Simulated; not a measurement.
# Angle-resolved view of bilayer T-MnO2, part 2 of 3

Aim: the bands that angle-resolved photoemission would see on bilayer T-MnO2, and the vacuum level.

DFT, LDA+U, plane-wave PAW, default files, scalar-relativistic.

So far, gap on the k-mesh (eV): step 2 (the crystal that the slab is cut from) 1.84.

## (3) Relaxation

System of this step: MnO2. The cell holds 6 atoms: 4 O and 2 Mn. Cell: a = 2.857 Å, b = 2.857 Å, c = 21.481 Å, α = 90.0°, β = 90.0°, γ = 120.0°. It derives from MnO2. How the cell was made: sheets cut from a layered crystal; 2 sheets. Regions: L1, 1 atom (1 O); L2, 1 atom (1 Mn); L3, 1 atom (1 O); mid, 1 atom (1 O); rest, 2 atoms (1 Mn and 1 O). Vacuum lies along c.

The cut or typed positions aren't at rest, and spectra shift with geometry, so the relaxation comes first. A dispersion term is on, which sets the spacing of the sheets. Its parameters are those fitted for PBE, a rough choice beside LDA, which binds strongly by itself.

Input file input.yaml:

```yaml
crystal:
  lattice:
    - [2.856869679, 0.0, 0.0]
    - [-1.428434839, 2.474121717, 0.0]
    - [0.0, 0.0, 21.4808222587]
  atoms:
    - { symbol: O, position: [0.0, 0.0, 0.650851354] }
    - { symbol: Mn, position: [0.333333333, 0.666666667, 0.606698232], spin: 4.0 }
    - { symbol: O, position: [0.666666667, 0.333333333, 0.56254511] }
    - { symbol: O, position: [0.333333333, 0.666666667, 0.43745489] }
    - { symbol: Mn, position: [0.666666667, 0.333333333, 0.393301768], spin: 4.0 }
    - { symbol: O, position: [0.0, 0.0, 0.349148646] }
magnetization:
  spin_polarized: true
kpoints:
  mp_grid: { grid: [12, 12, 1] }
scf:
  occupations: { method: fermi_dirac, width: 0.02 }
  n_extra_bands: 8
hamiltonian:
  xc: lda
  pseudopotentials: { kind: paw }
  dispersion: d3bj
  hubbard: [{ species: Mn, l: d, u_eff: 3.9 }]
output:
  forces: true
  write_potential: true
  volumetric_format: []
relax:
  f_tol: 0.03
  max_steps: 45
```

Launch:

```
> dft run input.yaml --threads 4 --pin off --max-ram 12288MiB --backend cpu --events-out ev --progress --plain --runs-dir out
```

Numbers of over 12 decimals in the logs are rounded to 6 here.

Output:

```text
Warning: the band count 35 (scf.n_extra_bands) hosts the net moment |M| = 8.0000 μB (N_el = 54) but caps the reachable moment at 2·n_bands − N_el = 16.0000 μB, below the 38 bands that the automatic rule leaves for it — a moment growing past the seed, or the majority channel's smearing tail, pins there with fewer empty majority states than that count leaves; raise or omit scf.n_extra_bands unless the cap is intended
Warning: the engine holds no damping parameters fitted to this dispersion correction and functional, so the run takes those fitted to pbe (hamiltonian.dispersion, under Limitations)
[...]
Crystal: 6 atoms, lattice volume = 151.832 Å³
Basis set: ecut = 420 eV, 2975 PW (Γ)
Bands: 35, of which v1, the nominal top of the filled ones, is band 27 counted from 1 (26 counted from 0)
Symmetry: 12 space group operations
[...]
k-points: 19 of 144
[...]
Starting moments: Σ|m| = 8 μB on 2 of 6 sites
[...]
SCF iter   1: F=—  HF=-9901.923434 eV  |F-HF|=—  |Δ(HF+E_count)|=         —  Δρ=7.93e-2 (↑7.93e-2 ↓6.59e-2)  dr2=2.59e1  dr2_m=1.09e0  M=6.000 μB ∫|m|=7.228 μB  β_m=0.30  ethr=3.10e-3  ⟨swp⟩=10.1  Hψ=6506  notcnv=0
[...]
SCF iter  15: F=-9898.342952 eV  HF=-9898.342952 eV  |F-HF|=6.69e-9  |Δ(HF+E_count)|=   1.29e-7  Δρ=2.33e-6 (↑2.33e-6 ↓2.30e-6)  dr2=1.04e-8  dr2_m=3.26e-9  M=6.000 μB ∫|m|=6.806 μB  ethr=8.29e-10  ⟨swp⟩=9.1  Hψ=9856  notcnv=0
SCF 1 converged in 15 iterations: F = -9898.342952 eV  dr2 = 1.04e-8
[...]
relax step   1: F+E_penalty+E_count = -9898.34295237 eV  Δ(F+E_penalty+E_count) = +0.000e0 eV  max|allowed force component| = 3.575e-1 eV/Å  Δτ_max = 0.0000 Å  (15 SCF iters, dr2 threshold 2.25e-5 eV, accepted)
[...]
Starting moments: Σ|m| = 8 μB on 2 of 6 sites; this step starts from the density that it was given
[...]
iter 1 solved again at ethr=8.56e-4 eV; its pass at ethr=3.10e-3 eV (dr2=4.62e-1 eV) is discarded
[...]
SCF iter   8: F=-9898.391393 eV  HF=-9898.391393 eV  |F-HF|=1.02e-7  |Δ(HF+E_count)|=   1.02e-5  Δρ=3.40e-5 (↑2.37e-5 ↓3.40e-5)  dr2=9.19e-7  dr2_m=9.62e-7  M=6.000 μB ∫|m|=6.783 μB  ethr=1.48e-8  ⟨swp⟩=11.2  Hψ=12065  notcnv=0
SCF 2 converged in 8 iterations: F = -9898.391393 eV  dr2 = 9.19e-7
relax step   2: F+E_penalty+E_count = -9898.39139327 eV  Δ(F+E_penalty+E_count) = -4.844e-2 eV  max|allowed force component| = 2.076e-1 eV/Å  Δτ_max = 0.1948 Å  (8 SCF iters, dr2 threshold 7.99e-6 eV, accepted)
SCF iter   1: F=—  HF=-9898.390407 eV  |F-HF|=—  |Δ(HF+E_count)|=         —  Δρ=6.46e-3 (↑6.46e-3 ↓3.06e-3)  dr2=1.93e-2  dr2_m=2.31e-2  M=6.000 μB ∫|m|=6.770 μB  β_m=0.30  ethr=3.78e-4  ⟨swp⟩=4.1  Hψ=3561  notcnv=0  defer=38
[...]
SCF iter   9: F=-9898.395983 eV  HF=-9898.395984 eV  |F-HF|=3.76e-7  |Δ(HF+E_count)|=   1.30e-7  Δρ=8.64e-6 (↑8.64e-6 ↓4.35e-6)  dr2=3.95e-7  dr2_m=2.02e-8  M=6.000 μB ∫|m|=6.758 μB  ethr=4.99e-9  ⟨swp⟩=11.2  Hψ=9809  notcnv=0
SCF 3 converged in 9 iterations: F = -9898.395983 eV  dr2 = 3.95e-7
relax step   3: F+E_penalty+E_count = -9898.39598337 eV  Δ(F+E_penalty+E_count) = -4.590e-3 eV  max|allowed force component| = 4.647e-2 eV/Å  Δτ_max = 0.0475 Å  (9 SCF iters, dr2 threshold 2.69e-6 eV, accepted)
SCF iter   1: F=—  HF=-9898.395481 eV  |F-HF|=—  |Δ(HF+E_count)|=         —  Δρ=2.51e-3 (↑2.51e-3 ↓1.20e-3)  dr2=2.83e-3  dr2_m=3.51e-3  M=6.000 μB ∫|m|=6.756 μB  β_m=0.30  ethr=5.64e-5  ⟨swp⟩=3.0  Hψ=3196  notcnv=0  defer=38
[...]
SCF iter   9: F=-9898.396319 eV  HF=-9898.396319 eV  |F-HF|=3.63e-8  |Δ(HF+E_count)|=   1.12e-8  Δρ=3.00e-6 (↑3.00e-6 ↓1.71e-6)  dr2=3.98e-8  dr2_m=2.34e-9  M=6.000 μB ∫|m|=6.754 μB  ethr=1.64e-10  ⟨swp⟩=8.3  Hψ=9498  notcnv=0
SCF 4 converged in 9 iterations: F = -9898.396319 eV  dr2 = 3.98e-8
relax step   4: F+E_penalty+E_count = -9898.39631884 eV  Δ(F+E_penalty+E_count) = -3.355e-4 eV  max|allowed force component| = 1.283e-2 eV/Å  Δτ_max = 0.0171 Å  (9 SCF iters, accepted)
NSCF: frozen V_eff on 19 k-points
the band table was solved once a step of the walk had ended and its energy, with any forces and stress, was formed, with the checks that follow a solve (6556 applications of the Hamiltonian). They found nothing against the state; the energy, forces and stress were not computed again (output.eigenvalues in the input reference)
WARN: The output density's exchange-correlation potential varies sharply where the density is thin. Do not read a vacuum level from v_tot or v_xc, or from such a field of the output density. On a cell that repeats whose density bears no net charge and no dipole along the vacuum's axis use v_es (v_loc + v_h of the components); under efield.dipole_correction with no amplitude use v_es + v_field, which holds any externa [...]
an SCF from antiferromagnetic starting moments (0.00, -4.00, 0.00, 0.00, 4.00, 0.00 Bohr magnetons, atom by atom) was not made, so that it is not known whether that order lies lower: the deck asks for what bars it, or types moments that do (magnetization.spin_polarized, in the input reference, names some of the keys), or the run goes by scf.lower_state_search: light, the default, which as a rule tries one only behind [...]
SCF converged after 9 iterations
Magnetization: 6.0000 μB (30.0000 up, 24.0000 down)
Absolute magnetization: 6.7569 μB (∫|ρ↑−ρ↓|, with the PAW one-centre terms)
[...]
Per-site moments (μB) at R_I (Å): [(-0.076098, 0.781048), (2.715880, 0.780148), (-0.077300, 0.780148), (-0.077300, 0.780148), (2.715880, 0.780148), (-0.076098, 0.781048)]
Free energy (F): -9898.396319 eV
[...]
Internal energy: -9898.396319 eV  (E = F + TS)
E sigma→0 (E₀):  -9898.396319 eV
Fermi energy:    -0.773738 eV
[...]
--- Forces (eV/Å), atoms counted from 1 ---
  atom   1  O      0.00000000     0.00000000     0.00837483
  atom   2  Mn     0.00000000    -0.00000000    -0.00112286
  atom   3  O     -0.00000000    -0.00000000    -0.01282617
  atom   4  O      0.00000000     0.00000000     0.01282617
  atom   5  Mn    -0.00000000     0.00000000     0.00112286
  atom   6  O     -0.00000000    -0.00000000    -0.00837483
  max |Σ_I F_I| component: 3.70e-17 eV/Å
--- Band table (eV; the first three rows and the last of 38) ---
  k-point 0 ↑: bands = [... 23 lower, -2.5964, -2.5964, -2.5544, -2.5186, -2.5186, -2.2679, -1.8791, 1.5115, ... 4 higher]
  k-point 1 ↑: bands = [... 23 lower, -2.9559, -2.8425, -2.5592, -2.4770, -2.4281, -2.1621, -1.7392, 1.2578, ... 4 higher]
  k-point 2 ↑: bands = [... 23 lower, -3.2974, -2.8482, -2.5413, -2.4485, -2.2531, -2.1710, -1.6925, 0.6515, ... 4 higher]
  k-point 18 ↓: bands = [... 23 lower, -3.6193, 1.0874, 1.0874, 1.6757, 1.6783, 1.6910, 1.6910, 2.8179, ... 4 higher]
Occupation matrices written to <dir>
--- The result so far, ahead of a search for a lower minimum behind the relaxation; the run's own can be another ---
--- Relaxed structure (4 steps of the walk, 4 accepted, 0 SCFs on fresh bases) ---
  F+E_penalty+E_count = -9898.39631884 eV   max|allowed force component| = 1.283e-2 eV/Å
  atoms:
    - { symbol: O, position: [1.7070589314383087e-18, -1.7070589308408032e-18, 0.640226] }
    - { symbol: Mn, position: [0.333333, 0.666667, 0.596939] }
    - { symbol: O, position: [0.666667, 0.333333, 0.553860] }
    - { symbol: O, position: [0.333333, 0.666667, 0.446140] }
    - { symbol: Mn, position: [0.666667, 0.333333, 0.403061] }
    - { symbol: O, position: [-1.7070589314383025e-18, 1.707058930840804e-18, 0.359774] }
--- Search for a lower minimum behind the relaxation: the rows below count on from the relaxation's ---
SCF iter   1: F=—  HF=-9901.711005 eV  |F-HF|=—  |Δ(HF+E_count)|=         —  Δρ=8.44e-2 (↑8.44e-2 ↓6.52e-2)  dr2=2.59e1  dr2_m=1.55e0  M=6.000 μB ∫|m|=7.134 μB  β_m=0.30  ethr=3.10e-3  ⟨swp⟩=10.0  Hψ=6561  notcnv=0
[...]
SCF iter  19: F=-9898.396319 eV  HF=-9898.396319 eV  |F-HF|=1.11e-9  |Δ(HF+E_count)|=   4.43e-9  Δρ=3.02e-7 (↑3.02e-7 ↓2.40e-7)  dr2=1.10e-9  dr2_m=8.69e-12  M=6.000 μB ∫|m|=6.753 μB  ethr=2.04e-12  ⟨swp⟩=1.1  Hψ=4029  notcnv=0
SCF 1 converged in 19 iterations: F = -9898.396319 eV  dr2 = 1.10e-9
a single-point calculation of the run's input, under the relaxation's own `scf.mixing.negative_modes` where the relaxation goes by `scf.lower_state_search: light` itself or types `scf.max_iter`, was made at the relaxed geometry, from the atoms, in 19 SCF iterations in all. It converged -0.0 meV from the relaxation's final energy, with moments (-0.08, 2.72, -0.08, -0.08, 2.72, -0.08 Bohr magnetons, atom by atom), which does not count as lower, and the relaxation's result stands. No further magnetic order was relaxed to its end, and one can end lower (see `relax.adjacent_minimum`).
SCF converged after 9 iterations
Magnetization: 6.0000 μB (30.0000 up, 24.0000 down)
Absolute magnetization: 6.7569 μB (∫|ρ↑−ρ↓|, with the PAW one-centre terms)
[...]
Per-site moments (μB) at R_I (Å): [(-0.076098, 0.781048), (2.715880, 0.780148), (-0.077300, 0.780148), (-0.077300, 0.780148), (2.715880, 0.780148), (-0.076098, 0.781048)]
Free energy (F): -9898.396319 eV
[...]
Internal energy: -9898.396319 eV  (E = F + TS)
E sigma→0 (E₀):  -9898.396319 eV
Fermi energy:    -0.773738 eV
[...]
--- Forces (eV/Å), atoms counted from 1 ---
  atom   1  O      0.00000000     0.00000000     0.00837483
  atom   2  Mn     0.00000000    -0.00000000    -0.00112286
  atom   3  O     -0.00000000    -0.00000000    -0.01282617
  atom   4  O      0.00000000     0.00000000     0.01282617
  atom   5  Mn    -0.00000000     0.00000000     0.00112286
  atom   6  O     -0.00000000    -0.00000000    -0.00837483
  max |Σ_I F_I| component: 3.70e-17 eV/Å
--- Band table (eV; the first three rows and the last of 38) ---
  k-point 0 ↑: bands = [... 23 lower, -2.5964, -2.5964, -2.5544, -2.5186, -2.5186, -2.2679, -1.8791, 1.5115, ... 4 higher]
  k-point 1 ↑: bands = [... 23 lower, -2.9559, -2.8425, -2.5592, -2.4770, -2.4281, -2.1621, -1.7392, 1.2578, ... 4 higher]
  k-point 2 ↑: bands = [... 23 lower, -3.2974, -2.8482, -2.5413, -2.4485, -2.2531, -2.1710, -1.6925, 0.6515, ... 4 higher]
  k-point 18 ↓: bands = [... 23 lower, -3.6193, 1.0874, 1.0874, 1.6757, 1.6783, 1.6910, 1.6910, 2.8179, ... 4 higher]
--- Relaxed structure (4 steps of the walk, 4 accepted, 0 SCFs on fresh bases) ---
  F+E_penalty+E_count = -9898.39631884 eV   max|allowed force component| = 1.283e-2 eV/Å
  atoms:
    - { symbol: O, position: [1.7070589314383087e-18, -1.7070589308408032e-18, 0.640226] }
    - { symbol: Mn, position: [0.333333, 0.666667, 0.596939] }
    - { symbol: O, position: [0.666667, 0.333333, 0.553860] }
    - { symbol: O, position: [0.333333, 0.666667, 0.446140] }
    - { symbol: Mn, position: [0.666667, 0.333333, 0.403061] }
    - { symbol: O, position: [-1.7070589314383025e-18, 1.707058930840804e-18, 0.359774] }
```

Wall time 32 s (4 threads of Arm Neoverse V1, shared host); peak memory 0.6 GiB; 2 min of CPU time.

Relaxation path:

| step | energy less that of the first step (eV) | largest force component (eV/Å) |
| --- | --- | --- |
| 1 | 0.0000 | 0.3575 |
| 2 | -0.0484 | 0.2076 |
| 3 | -0.0530 | 0.0465 |
| 4 | -0.0534 | 0.0128 |
| 4 | -0.0534 | 0.0128 |

The run keeps the 12 symmetry operations that it works with, so distortions that break them were not tested.

The atoms that moved most (Å):

| atom | dx | dy | dz | length |
| --- | --- | --- | --- | --- |
| O6 | 0.000 | 0.000 | 0.228 | 0.228 |
| O1 | 0.000 | 0.000 | -0.228 | 0.228 |
| Mn5 | 0.000 | 0.000 | 0.210 | 0.210 |
| Mn2 | 0.000 | 0.000 | -0.210 | 0.210 |
| O3 | 0.000 | 0.000 | -0.187 | 0.187 |
| O4 | 0.000 | 0.000 | 0.187 | 0.187 |

The relaxed structure:

```xyz
6
Lattice="2.8569 0.0000 0.0000 -1.4284 2.4741 0.0000 0.0000 0.0000 21.4808" Properties=species:S:1:pos:R:3
O     0.0000    0.0000   13.7526
Mn    0.0000    1.6494   12.8227
O     1.4284    0.8247   11.8974
O     0.0000    1.6494    9.5835
Mn    1.4284    0.8247    8.6581
O     0.0000    0.0000    7.7282
```

This step gave:

| Quantity | Value |
| --- | --- |
| free energy | -9898.3963 eV |
| Fermi energy | -0.7737 eV |
| magnetization | 6 μB |
| absolute magnetization | 6.757 μB |
| site moments | -0.07610, 2.716, -0.07730, -0.07730, 2.716, -0.07610 μB |
| gap on the k-mesh | 1.815 eV |
| ionisation potential, upper face | 8.302 eV |
| upper vacuum level less the lowest empty level (Kohn–Sham affinity) | 6.487 eV |
| ionisation potential, lower face | 8.302 eV |

The relaxation ends 8.9 meV an atom lower, with a largest force component of 0.013 eV/Å.

## (4) Layer-resolved bands, DOS and potential

This is the main run. States are solved along the surface zone's path and weighed by where they lie along the normal, since photoemission sees the top layers.

Input file input.yaml:

```yaml
crystal:
  lattice:
    - [2.8568696788, -3.0e-10, 0.0]
    - [-1.4284348392, 2.4741217173, 0.0]
    - [0.0, 0.0, 21.4808222587]
  atoms:
    - { symbol: O, position: [0.0, 0.0, 0.6402256015] }
    - { symbol: Mn, position: [0.3333333333, 0.6666666667, 0.5969391688], spin: 4.0 }
    - { symbol: O, position: [0.6666666667, 0.3333333333, 0.5538597855] }
    - { symbol: O, position: [0.3333333333, 0.6666666667, 0.4461402145] }
    - { symbol: Mn, position: [0.6666666667, 0.3333333333, 0.4030608312], spin: 4.0 }
    - { symbol: O, position: [0.0, 0.0, 0.3597743985] }
magnetization:
  spin_polarized: true
kpoints:
  mp_grid: { grid: [12, 12, 1] }
scf:
  occupations: { method: fermi_dirac, width: 0.02 }
  n_extra_bands: 8
hamiltonian:
  xc: lda
  pseudopotentials: { kind: paw }
  hubbard: [{ species: Mn, l: d, u_eff: 3.9 }]
output:
  forces: true
  write_potential: true
  volumetric_format: []
  efg: { contact_densities: true }
  dos:
    projected: true
    de: 0.05
    e_range: [-30, 12]
    method: { smearing: { sigma: 0.12, scheme: gaussian } }
  eigenstates:
    kpoints:
      - [0.33333333, 0.33333333, 0.0]
      - [0.31666667, 0.31666667, 0.0]
      - [0.3, 0.3, 0.0]
      - [0.28333333, 0.28333333, 0.0]
      - [0.26666667, 0.26666667, 0.0]
      - [0.25, 0.25, 0.0]
      # [... 40 more points ...]
      - [0.36666667, 0.26666667, 0.0]
      - [0.35, 0.3, 0.0]
    e_range: [-8.0, 6.0]
    unfold:
      supercell_matrix: [[1, 0, 0], [0, 1, 0], [0, 0, 1]]
      layers:
        axis: 3
        edges: [0.173562, 0.426655, 0.566781, 0.566881, 0.826438]
```

Output:

```text
[...]
Crystal: 6 atoms, lattice volume = 151.832 Å³
Basis set: ecut = 420 eV, 2975 PW (Γ)
Bands: 35, of which v1, the nominal top of the filled ones, is band 27 counted from 1 (26 counted from 0)
Symmetry: 12 space group operations
[...]
k-points: 19 of 144
[...]
Starting moments: Σ|m| = 8 μB on 2 of 6 sites
[...]
SCF iter   1: F=—  HF=-9901.003681 eV  |F-HF|=—  |Δ(HF+E_count)|=         —  Δρ=8.44e-2 (↑8.44e-2 ↓6.52e-2)  dr2=2.59e1  dr2_m=1.55e0  M=6.000 μB ∫|m|=7.134 μB  β_m=0.30  ethr=3.10e-3  ⟨swp⟩=10.0  Hψ=6561  notcnv=0
[...]
SCF iter  19: F=-9897.688995 eV  HF=-9897.688995 eV  |F-HF|=1.53e-9  |Δ(HF+E_count)|=   5.03e-9  Δρ=3.48e-7 (↑3.48e-7 ↓2.91e-7)  dr2=1.55e-9  dr2_m=9.21e-12  M=6.000 μB ∫|m|=6.753 μB  ethr=2.18e-12  ⟨swp⟩=6.9  Hψ=8513  notcnv=0
SCF 1 converged in 19 iterations: F = -9897.688995 eV  dr2 = 1.55e-9
[...]
SCF converged after 19 iterations
an eigenvalue changed by more than its tolerance at an iteration that met the thresholds in force, so the SCF went on 3 times, its first undamped step at iteration 17: the last check found none over its tolerance
Magnetization: 6.0000 μB (30.0000 up, 24.0000 down)
Absolute magnetization: 6.7568 μB (∫|ρ↑−ρ↓|, with the PAW one-centre terms)
[...]
Per-site moments (μB) at R_I (Å): [(-0.076083, 0.781048), (2.715851, 0.780148), (-0.077285, 0.780148), (-0.077285, 0.780148), (2.715851, 0.780148), (-0.076083, 0.781048)]
Free energy (F): -9897.688995 eV
[...]
Internal energy: -9897.688995 eV  (E = F + TS)
E sigma→0 (E₀):  -9897.688995 eV
Fermi energy:    -0.773561 eV
[...]
--- Forces (eV/Å), atoms counted from 1 ---
  atom   1  O      0.00000000     0.00000000     0.03646136
  atom   2  Mn    -0.00000000    -0.00000000     0.06131934
  atom   3  O     -0.00000000    -0.00000000     0.00697689
  atom   4  O      0.00000000     0.00000000    -0.00697689
  atom   5  Mn     0.00000000     0.00000000    -0.06131934
  atom   6  O     -0.00000000    -0.00000000    -0.03646136
  max |Σ_I F_I| component: 6.94e-18 eV/Å
[...]
atom   1  O  V_zz =    -3.366602   η = 0.0000   by run symmetry: allowed
[...]
atom   2  Mn V_zz =    +1.906788   η = 0.0000   by run symmetry: allowed
[...]
atom   3  O  V_zz =    -3.314333   η = 0.0000   by run symmetry: allowed
[...]
atom   4  O  V_zz =    -3.314333   η = 0.0000   by run symmetry: allowed
[...]
atom   5  Mn V_zz =    +1.906788   η = 0.0000   by run symmetry: allowed
[...]
atom   6  O  V_zz =    -3.366602   η = 0.0000   by run symmetry: allowed
[...]
--- Band table (eV; the first three rows and the last of 38) ---
  k-point 0 ↑: bands = [... 23 lower, -2.5963, -2.5963, -2.5543, -2.5184, -2.5184, -2.2678, -1.8789, 1.5116, ... 4 higher]
  k-point 1 ↑: bands = [... 23 lower, -2.9558, -2.8423, -2.5591, -2.4768, -2.4280, -2.1619, -1.7390, 1.2580, ... 4 higher]
  k-point 2 ↑: bands = [... 23 lower, -3.2973, -2.8481, -2.5412, -2.4483, -2.2530, -2.1708, -1.6924, 0.6517, ... 4 higher]
  k-point 18 ↓: bands = [... 23 lower, -3.6191, 1.0875, 1.0875, 1.6758, 1.6784, 1.6912, 1.6912, 2.8181, ... 4 higher]
Occupation matrices written to <dir>
```

It took 19 s on 4 threads; peak memory 0.68 GiB.

Numbers from this step:

```yaml
free_energy: -9897.6890 eV
fermi_energy: -0.7736 eV
site_moments: -0.07608, 2.716, -0.07729, -0.07729, 2.716, -0.07608 μB
share_of_occupied_states_in_no_projected_shell: 0.0059 of the occupied states in the window
upper_vacuum_level_less_the_lowest_empty_level_kohn_sham_affinity: 6.547 eV
gap_on_the_path: 1.755 eV
```

A(k,E), total, spin up over k along the path and E. Zero: valence-band maximum.

Ten even steps from '0' (0.0 eV⁻¹) to '9' (8.4 eV⁻¹), each cell a mean:
```
000000000000000000000000000000
000000000000000000000000000000
000000000000000000000000000000
000000013477777433334433320000
555445444310001321001222356655
333333321000000013332221111133
000000000000000000000000000000
000000000000000000000000000000
000000000000000000000000000000
000013222222222222100000000000
024322478778987787543100000100
752136522344234322573233566577
012451013322122343227744321100
433213430000000001223553200134
002431000000000000000024787510
774100000000000000000033444357
543233234677678730002412234665
136643234100000047754554433321
211233320000000000277644311112
000004653000000035631112331000
122432225788788752100000002431
664444344443234443310000000156
```
Columns: k along the path (Å⁻¹) from 0 to 3.47; rows upwards: E (eV) from -6.80 to 4.88.

A(k,E), total, spin dn over k along the path and E. Zero: valence-band maximum.

Values in eV⁻¹, 12 rows by 16 columns, each cell a mean:
```
3.8 3.9 3.7 3.7 3.2 1.6 0.5 0.8 2.2 2.8 2.5 2.1 2.0 2.5 3.5 3.9
4.0 4.2 4.9 4.5 2.3 1.9 1.6 1.8 2.1 3.7 4.2 3.6 3.6 3.4 4.1 4.1
2.1 1.7 1.0 1.5 3.5 3.8 3.6 3.9 3.5 2.1 2.0 2.1 2.2 2.2 1.8 2.0
0.1 0.1 0.1 0.1 0.1 0.1 0.1 0.1 0.1 0.1 0.1 0.1 0.1 0.1 0.1 0.1
0.0 0.0 0.0 0.1 0.1 0.1 0.1 0.1 0.1 0.1 0.1 0.0 0.0 0.0 0.0 0.0
0.1 0.1 0.8 2.0 1.7 1.2 2.2 1.5 1.2 1.8 1.3 0.2 0.1 0.1 0.1 0.1
1.1 2.0 1.1 0.2 2.1 4.5 3.8 4.3 3.3 1.4 0.9 1.8 2.0 2.0 1.7 1.1
4.7 3.2 3.0 2.8 2.2 0.3 0.1 0.1 1.4 1.8 2.8 3.5 4.0 3.0 3.0 4.6
0.3 1.6 2.9 2.5 1.1 0.9 0.3 0.6 1.1 1.7 2.2 2.3 2.3 2.9 3.2 0.3
4.4 3.1 3.1 3.2 3.9 4.4 5.1 4.9 4.1 3.8 3.2 2.1 2.0 2.1 2.3 4.5
1.4 1.8 1.1 1.1 1.1 0.7 0.4 0.4 1.0 1.1 1.7 1.8 1.3 1.8 2.0 1.2
0.0 0.0 0.0 0.0 0.0 0.0 0.0 0.0 0.0 0.0 0.0 0.1 0.8 0.3 0.1 0.0
```
Columns: k along the path (Å⁻¹) from 0 to 3.47; rows upwards: E (eV) from -6.80 to 4.88.

[end of part 2 of 3]

[Logs are printed without paths, hosts, clocks, repeated set-up lines and the standing remarks that a program may print on its own settings, such as how far it seeks lower states.]

[Hosts, paths, dates, database ids (printed as entryN), source tags and the programs' standing remarks are cut or masked in the printed files.]

[Maps of the electrostatic potential energy from the program leave out the sawtooth potential of an applied field or a dipole correction, so their vacuum need not be flat; work functions include it.]
